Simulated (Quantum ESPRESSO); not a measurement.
# Strain and the band edges of Ca2Pb, part 2 of 3

Wanted: volume and shear deformation potentials of Ca2Pb, with elastic constants from the same runs. The cell was relaxed beforehand at this level; its volume lies 2.9 % under that of the starting entry.

Quantum ESPRESSO 7.5; DFT PBEsol, scalar-relativistic, plane waves, PseudoDojo stringent norm-conserving pseudopotentials.

So far. Step 6 (Ground state of the strained cell: uniform, -1 %): The run ends at a pressure of 0.94 GPa. Step 8 (Ground state of the strained cell: along z, +1 %): The run ends at a pressure of -0.35 GPa.

### Step 9. Strained cell: along z, +1 %

The input, bands.in:

```
&CONTROL
  verbosity = 'high'
  calculation = 'bands'
  prefix      = 'x'
  outdir      = './tmp'
  pseudo_dir  = './pseudo'
/
&SYSTEM
  nbnd = 28
  ibrav       = 0
  nat         = 3
  ntyp        = 2
  ecutwfc     = 88.0
  occupations = 'fixed'
/
&ELECTRONS
  diago_full_acc = .true.
  diago_thr_init = 1.0d-9
  conv_thr         = 1.0d-10
  mixing_beta      = 0.7
  electron_maxstep = 100
/
ATOMIC_SPECIES
 Ca     40.0780  Ca.upf
 Pb    207.2000  Pb.upf
CELL_PARAMETERS angstrom
     0.000000000    3.764193452    3.801835387
     3.764193452    0.000000000    3.801835387
     3.764193452    3.764193452    0.000000000
ATOMIC_POSITIONS crystal
 Ca     0.750000000   0.750000000   0.750000000
 Ca     0.250000000   0.250000000   0.250000000
 Pb     0.000000000   0.000000000   0.000000000
K_POINTS crystal
 8
   0.000000000  0.500000000  0.500000000 1
   0.500000000  0.000000000  0.500000000 1
   0.500000000  0.500000000  0.000000000 1
   0.000000000  0.000000000  0.000000000 1
   0.000000000  0.500000000  0.000000000 1
   0.500000000  0.000000000  0.000000000 1
   0.000000000  0.000000000  0.500000000 1
   0.500000000  0.500000000  0.500000000 1
```

Started as:

```console
> OMP_NUM_THREADS=1 mpirun -n 4 pw.x -nk 4 -in bands.in > bands.out
```

Log:

```text
[banner, memory and clock lines left out]
Program PWSCF v.7.5

     Atomic positions and unit cell read from directory:
     ./tmp/x.save/

     Message from routine setup:
     using ibrav=0 with symmetry is DISCOURAGED, use correct ibrav instead

     G-vector sticks info

     bravais-lattice index     =            0
     lattice parameter (alat)  =      10.1101  a.u.
     unit-cell volume          =     727.0492 (a.u.)^3
     number of atoms/cell      =            3
     number of atomic types    =            2
     number of electrons       =        42.00
[...]
10.1645  10.2261  10.6085  10.6451

          k = 0.0000 0.0000 0.7036 ( 10158 PWs)   bands (ev):

[...]
10.2470  10.2470  10.5747  10.5747

          k = 0.0000 0.0000 0.0000 ( 10073 PWs)   bands (ev):

[...]
11.3225  11.3225  11.3492  11.6467

     [... levels at further points cut ...]
          k = 0.3553 0.3553 0.3518 ( 10114 PWs)   bands (ev):

[...]
-15.1862 -15.1848 -15.1821 -15.1794  -8.5347  -8.5252  -8.5235  -8.4887
    -8.4868  -0.6229   4.7070   6.7067   6.7488   8.9132   9.0332   9.0506
     9.4963  10.0624  10.0840  10.2740

     XML data file, pseudopotentials, collected wavefunctions
```

Elapsed: 7 s, on 4 MPI ranks of Arm Neoverse V2, shared host; peak memory 0.22 GiB; 28 s of CPU time.

From the highest filled level of the list; bands 1 to 21 are filled. Levels at the listed points:

| k1 | k2 | k3 | band 19 (eV) | band 20 (eV) | band 21 (eV) | band 22 (eV) | band 23 (eV) | band 24 (eV) |
| --- | --- | --- | --- | --- | --- | --- | --- | --- |
| 0 | 0.5 | 0.5 | -2.03 | -0.1062 | -0.0907 | 0.5982 | 1.525 | 2.285 |
| 0.5 | 0 | 0.5 | -2.03 | -0.1062 | -0.0907 | 0.5982 | 1.525 | 2.285 |
| 0.5 | 0.5 | 0 | -2.075 | -0.0573 | -0.0573 | 0.5848 | 1.589 | 2.256 |
| 0 | 0 | 0 | -0.2637 | -0.2322 | -0.2322 | 0.9445 | 1.867 | 1.869 |
| 0 | 0.5 | 0 | -2.042 | -0.0421 | 0 | 2.164 | 2.284 | 2.302 |
| 0.5 | 0 | 0 | -2.042 | -0.0421 | 0 | 2.164 | 2.284 | 2.302 |
| 0 | 0 | 0.5 | -2.042 | -0.0421 | 0 | 2.164 | 2.284 | 2.302 |
| 0.5 | 0.5 | 0.5 | -2.042 | -0.0421 | 0 | 2.164 | 2.284 | 2.302 |

### Step 10. Ground state of the strained cell: along z, -1 %

The same strain reversed: the difference of the two runs gives the linear term.

The cell differs from the one that the last finished run ended in (a 5.350 → 5.297 Å, b 5.350 → 5.297 Å, α 60.2 → 59.8°, β 60.2 → 59.8°, γ 59.7 → 60.3°).

The input, scf.in:

```
&CONTROL
  calculation = 'scf'
  prefix      = 'x'
  outdir      = './tmp'
  pseudo_dir  = './pseudo'
  tprnfor     = .true.
  tstress     = .true.
/
&SYSTEM
  ibrav       = 0
  nat         = 3
  ntyp        = 2
  ecutwfc     = 88.0
  occupations = 'fixed'
  nbnd        = 23
/
&ELECTRONS
  conv_thr         = 1.0d-10
  mixing_beta      = 0.7
  electron_maxstep = 100
/
ATOMIC_SPECIES
 Ca     40.0780  Ca.upf
 Pb    207.2000  Pb.upf
CELL_PARAMETERS angstrom
     0.000000000    3.764193452    3.726551517
     3.764193452    0.000000000    3.726551517
     3.764193452    3.764193452    0.000000000
ATOMIC_POSITIONS crystal
 Ca     0.750000000   0.750000000   0.750000000
 Ca     0.250000000   0.250000000   0.250000000
 Pb     0.000000000   0.000000000   0.000000000
K_POINTS automatic
 4 4 4 0 0 0
```

Started as:

```console
> OMP_NUM_THREADS=1 mpirun -n 4 pw.x -nk 4 -in scf.in > scf.out
```

Log:

```text
[banner, memory and clock lines left out]
Program PWSCF v.7.5

     Message from routine setup:
     using ibrav=0 with symmetry is DISCOURAGED, use correct ibrav instead

     G-vector sticks info

     bravais-lattice index     =            0
     lattice parameter (alat)  =      10.0095  a.u.
     unit-cell volume          =     712.6521 (a.u.)^3
     number of atoms/cell      =            3
     number of atomic types    =            2
     number of electrons       =        42.00
[...]
atom    3 type  2   force =    -0.00000000    0.00000000   -0.00000000

     Total force =     0.000000     Total SCF correction =     0.000000

     Computing stress (Cartesian axis) and pressure

          total   stress  (Ry/bohr**3)                   (kbar)     P=        2.66
   0.00000687  -0.00000000  -0.00000000            1.01       -0.00       -0.00
  -0.00000000   0.00000687   0.00000000           -0.00        1.01        0.00
   0.00000000   0.00000000   0.00004046            0.00        0.00        5.95

     XML data file, charge density, pseudopotentials, collected wavefunctions
[key lines of the parts left out:]
!    total energy              =    -573.85464482 Ry
convergence has been achieved in   8 iterations
```

Elapsed: 15 s, on 4 MPI ranks; peak memory 0.22 GiB; 59 s of CPU time.

The run ends at a pressure of 0.27 GPa.

### Step 11. Strained cell: along z, -1 %

Changes to bands.in since step 9:

```diff
@@ -26,4 +26,4 @@
 CELL_PARAMETERS angstrom
-     0.000000000    3.764193452    3.801835387
-     3.764193452    0.000000000    3.801835387
+     0.000000000    3.764193452    3.726551517
+     3.764193452    0.000000000    3.726551517
      3.764193452    3.764193452    0.000000000
```

Started as:

```console
> OMP_NUM_THREADS=1 mpirun -n 4 pw.x -nk 4 -in bands.in > bands.out
```

Log:

```text
[banner, memory and clock lines left out]
Program PWSCF v.7.5

     Atomic positions and unit cell read from directory:
     ./tmp/x.save/

     Message from routine setup:
     using ibrav=0 with symmetry is DISCOURAGED, use correct ibrav instead

     G-vector sticks info

     bravais-lattice index     =            0
     lattice parameter (alat)  =      10.0095  a.u.
     unit-cell volume          =     712.6521 (a.u.)^3
     number of atoms/cell      =            3
     number of atomic types    =            2
     number of electrons       =        42.00
[...]
10.4254  10.4889  10.8132  10.8517

          k = 0.0000 0.0000 0.7107 (  9950 PWs)   bands (ev):

[...]
10.4034  10.4034  10.8867  10.8867

          k = 0.0000 0.0000 0.0000 (  9857 PWs)   bands (ev):

[...]
11.5853  11.6127  11.6127  11.9180

     [... levels at further points cut ...]
          k = 0.3518 0.3518 0.3553 (  9912 PWs)   bands (ev):

[...]
-14.9405 -14.9379 -14.9364 -14.9354  -8.3475  -8.3368  -8.3353  -8.2994
    -8.2975  -0.4566   4.8765   6.8927   6.9352   9.1748   9.2354   9.2753
     9.7076  10.2877  10.3098  10.5066

     XML data file, pseudopotentials, collected wavefunctions
```

The job ended after 7 s (4 MPI ranks; peak memory 0.22 GiB).

From the highest filled level of the list; bands 1 to 21 are filled. Levels at the listed points:

| k1 | k2 | k3 | band 19 (eV) | band 20 (eV) | band 21 (eV) | band 22 (eV) | band 23 (eV) | band 24 (eV) |
| --- | --- | --- | --- | --- | --- | --- | --- | --- |
| 0 | 0.5 | 0.5 | -2.078 | -0.0657 | -0.0507 | 0.5818 | 1.601 | 2.279 |
| 0.5 | 0 | 0.5 | -2.078 | -0.0657 | -0.0507 | 0.5818 | 1.601 | 2.279 |
| 0.5 | 0.5 | 0 | -2.033 | -0.1003 | -0.1003 | 0.5961 | 1.537 | 2.31 |
| 0 | 0 | 0 | -0.27 | -0.27 | -0.2381 | 1.019 | 1.876 | 1.88 |
| 0 | 0.5 | 0 | -2.059 | -0.0425 | 0 | 2.24 | 2.3 | 2.34 |
| 0.5 | 0 | 0 | -2.059 | -0.0425 | 0 | 2.24 | 2.3 | 2.34 |
| 0 | 0 | 0.5 | -2.059 | -0.0425 | 0 | 2.24 | 2.3 | 2.34 |
| 0.5 | 0.5 | 0.5 | -2.059 | -0.0425 | 0 | 2.24 | 2.3 | 2.34 |

### Step 12. Ground state of the strained cell: shear along [111], +1 %

A shear along [111] gives the trigonal potential and C44. The ions follow it, since the sublattices can shift against each other.

The cell differs from the one that the last finished run ended in (a 5.297 → 5.377 Å, b 5.297 → 5.377 Å, c 5.323 → 5.377 Å, α 59.8 → 58.7°, β 59.8 → 58.7°, γ 60.3 → 58.7°).

The input, relax.in:

```
&CONTROL
  calculation   = 'relax'
  prefix        = 'x'
  outdir        = './tmp'
  pseudo_dir    = './pseudo'
  tprnfor       = .true.
  tstress       = .true.
  forc_conv_thr = 1.5d-04
  etot_conv_thr = 1.0d-06
  nstep         = 40
/
&SYSTEM
  ibrav       = 0
  nat         = 3
  ntyp        = 2
  ecutwfc     = 88.0
  occupations = 'fixed'
  nbnd        = 23
/
&ELECTRONS
  conv_thr         = 1.0d-10
  mixing_beta      = 0.7
  electron_maxstep = 100
/
&IONS
/
ATOMIC_SPECIES
 Ca     40.0780  Ca.upf
 Pb    207.2000  Pb.upf
CELL_PARAMETERS angstrom
     0.075283869    3.801835387    3.801835387
     3.801835387    0.075283869    3.801835387
     3.801835387    3.801835387    0.075283869
ATOMIC_POSITIONS crystal
 Ca     0.750000000   0.750000000   0.750000000
 Ca     0.250000000   0.250000000   0.250000000
 Pb     0.000000000   0.000000000   0.000000000
K_POINTS automatic
 4 4 4 0 0 0
```

Started as:

```console
> OMP_NUM_THREADS=1 mpirun -n 4 pw.x -nk 4 -in relax.in > relax.out
```

Log:

```text
[banner, memory and clock lines left out]
Program PWSCF v.7.5

     Message from routine setup:
     using ibrav=0 with symmetry is DISCOURAGED, use correct ibrav instead

     G-vector sticks info

     bravais-lattice index     =            0
     lattice parameter (alat)  =      10.1613  a.u.
     unit-cell volume          =     719.6361 (a.u.)^3
     number of atoms/cell      =            3
     number of atomic types    =            2
     number of electrons       =        42.00
[...]
bfgs converged in   8 scf cycles and   7 bfgs steps
     (criteria: energy <  1.0E-06 Ry, force <  1.5E-04 Ry/Bohr)

     End of BFGS Geometry Optimization

     Final energy             =    -573.8542444694 Ry

     File ./tmp/x.bfgs deleted, as requested
Begin final coordinates

ATOMIC_POSITIONS (crystal)
[...]
Ca               0.2490346929        0.2490346929        0.2490346929
Pb              -0.0000000000       -0.0000000000        0.0000000000
End final coordinates

     XML data file, charge density, pseudopotentials, collected wavefunctions
[key lines of the parts left out:]
!    total energy              =    -573.85424447 Ry
convergence has been achieved in   2 iterations
```

The job ended after 80 s (4 MPI ranks; peak memory 0.22 GiB; 5.3 min of CPU time).

The relaxation ends 0.2 meV an atom lower, with a largest force of 5.8e-5 eV/Å.

### Step 13. Strained cell: shear along [111], +1 %

Changes to bands.in since step 11:

```diff
@@ -2,6 +2,6 @@
   verbosity = 'high'
-  calculation = 'bands'
-  prefix      = 'x'
-  outdir      = './tmp'
-  pseudo_dir  = './pseudo'
+  calculation   = 'bands'
+  prefix        = 'x'
+  outdir        = './tmp'
+  pseudo_dir    = './pseudo'
 /
@@ -26,8 +26,8 @@
 CELL_PARAMETERS angstrom
-     0.000000000    3.764193452    3.726551517
-     3.764193452    0.000000000    3.726551517
-     3.764193452    3.764193452    0.000000000
+     0.075283869    3.801835387    3.801835387
+     3.801835387    0.075283869    3.801835387
+     3.801835387    3.801835387    0.075283869
 ATOMIC_POSITIONS crystal
- Ca     0.750000000   0.750000000   0.750000000
- Ca     0.250000000   0.250000000   0.250000000
+ Ca     0.750965307   0.750965307   0.750965307
+ Ca     0.249034693   0.249034693   0.249034693
  Pb     0.000000000   0.000000000   0.000000000
```

Started as:

```console
> OMP_NUM_THREADS=1 mpirun -n 4 pw.x -nk 4 -in bands.in > bands.out
```

Log:

```text
[banner, memory and clock lines left out]
Program PWSCF v.7.5

     Atomic positions and unit cell read from directory:
     ./tmp/x.save/

     Message from routine setup:
     using ibrav=0 with symmetry is DISCOURAGED, use correct ibrav instead

     G-vector sticks info

     bravais-lattice index     =            0
     lattice parameter (alat)  =      10.1613  a.u.
     unit-cell volume          =     719.6361 (a.u.)^3
     number of atoms/cell      =            3
     number of atomic types    =            2
     number of electrons       =        42.00
[...]
10.3308  10.3344  10.7175  10.7482

          k =-0.0071-0.0071 0.7144 ( 10034 PWs)   bands (ev):

[...]
10.3308  10.3344  10.7175  10.7482

          k = 0.0000 0.0000 0.0000 ( 10033 PWs)   bands (ev):

[...]
11.4080  11.4752  11.4752  11.6590

     [... levels at further points cut ...]
          k = 0.3501 0.3501 0.3501 ( 10022 PWs)   bands (ev):

[...]
-15.0575 -15.0575 -15.0559 -15.0559  -8.4352  -8.4289  -8.4289  -8.3907
    -8.3907  -0.5618   4.7286   6.8791   6.8791   9.1092   9.2076   9.2076
     9.6918  10.1655  10.1655  10.3568

     XML data file, pseudopotentials, collected wavefunctions
```

The job ended after 7.1 s (4 MPI ranks; peak memory 0.22 GiB).

From the highest filled level of the list; bands 1 to 21 are filled. Levels at the listed points:

| k1 | k2 | k3 | band 19 (eV) | band 20 (eV) | band 21 (eV) | band 22 (eV) | band 23 (eV) | band 24 (eV) |
| --- | --- | --- | --- | --- | --- | --- | --- | --- |
| 0 | 0.5 | 0.5 | -2.088 | -0.1719 | -0.0535 | 0.5531 | 1.529 | 2.248 |
| 0.5 | 0 | 0.5 | -2.088 | -0.1719 | -0.0535 | 0.5531 | 1.529 | 2.248 |
| 0.5 | 0.5 | 0 | -2.088 | -0.1719 | -0.0535 | 0.5531 | 1.529 | 2.248 |
| 0 | 0 | 0 | -0.3601 | -0.2465 | -0.2465 | 0.9407 | 1.841 | 1.841 |
| 0 | 0.5 | 0 | -2.063 | -0.1022 | -0.0419 | 2.112 | 2.235 | 2.304 |
| 0.5 | 0 | 0 | -2.063 | -0.1022 | -0.0419 | 2.112 | 2.235 | 2.304 |
| 0 | 0 | 0.5 | -2.063 | -0.1022 | -0.0419 | 2.112 | 2.235 | 2.304 |
| 0.5 | 0.5 | 0.5 | -2.151 | 0 | 0 | 2.23 | 2.329 | 2.329 |

### Step 14. Ground state of the strained cell: shear along [111], -1 %

The opposite sign, so that central differences cancel the even orders.

The cell differs from the one that the last finished run ended in (a 5.377 → 5.271 Å, b 5.377 → 5.271 Å, c 5.377 → 5.271 Å, α 58.7 → 61.3°, β 58.7 → 61.3°, γ 58.7 → 61.3°).

Changes to relax.in since step 12:

```diff
@@ -30,5 +30,5 @@
 CELL_PARAMETERS angstrom
-     0.075283869    3.801835387    3.801835387
-     3.801835387    0.075283869    3.801835387
-     3.801835387    3.801835387    0.075283869
+    -0.075283869    3.726551517    3.726551517
+     3.726551517   -0.075283869    3.726551517
+     3.726551517    3.726551517   -0.075283869
 ATOMIC_POSITIONS crystal
```

Started as:

```console
> OMP_NUM_THREADS=1 mpirun -n 4 pw.x -nk 4 -in relax.in > relax.out
```

Log:

```text
[banner, memory and clock lines left out]
Program PWSCF v.7.5

     Message from routine setup:
     using ibrav=0 with symmetry is DISCOURAGED, use correct ibrav instead

     G-vector sticks info

     bravais-lattice index     =            0
     lattice parameter (alat)  =       9.9601  a.u.
     unit-cell volume          =     719.6333 (a.u.)^3
     number of atoms/cell      =            3
     number of atomic types    =            2
     number of electrons       =        42.00
[...]
bfgs converged in   8 scf cycles and   7 bfgs steps
     (criteria: energy <  1.0E-06 Ry, force <  1.5E-04 Ry/Bohr)

     End of BFGS Geometry Optimization

     Final energy             =    -573.8542295755 Ry

     File ./tmp/x.bfgs deleted, as requested
Begin final coordinates

ATOMIC_POSITIONS (crystal)
[...]
Ca               0.2513848744        0.2513848744        0.2513848744
Pb              -0.0000000000       -0.0000000000       -0.0000000000
End final coordinates

     XML data file, charge density, pseudopotentials, collected wavefunctions
[key lines of the parts left out:]
!    total energy              =    -573.85422958 Ry
convergence has been achieved in   1 iterations
```

The job ended after 81 s (4 MPI ranks; peak memory 0.22 GiB; 5.4 min of CPU time).

The relaxation ends 0.5 meV an atom lower, with a largest force of 2.5e-5 eV/Å.

(Part 2 of 3 ends here.)

[Launcher and loader lines and one remark on files are left out of these logs.]

[Logs are printed without paths, hosts, clocks, repeated set-up lines and the standing remarks that a program may print on its own settings, such as how far it seeks lower states.]

[Hosts, paths, dates, database ids (printed as entryN), source tags and the programs' standing remarks are cut or masked in the printed files.]
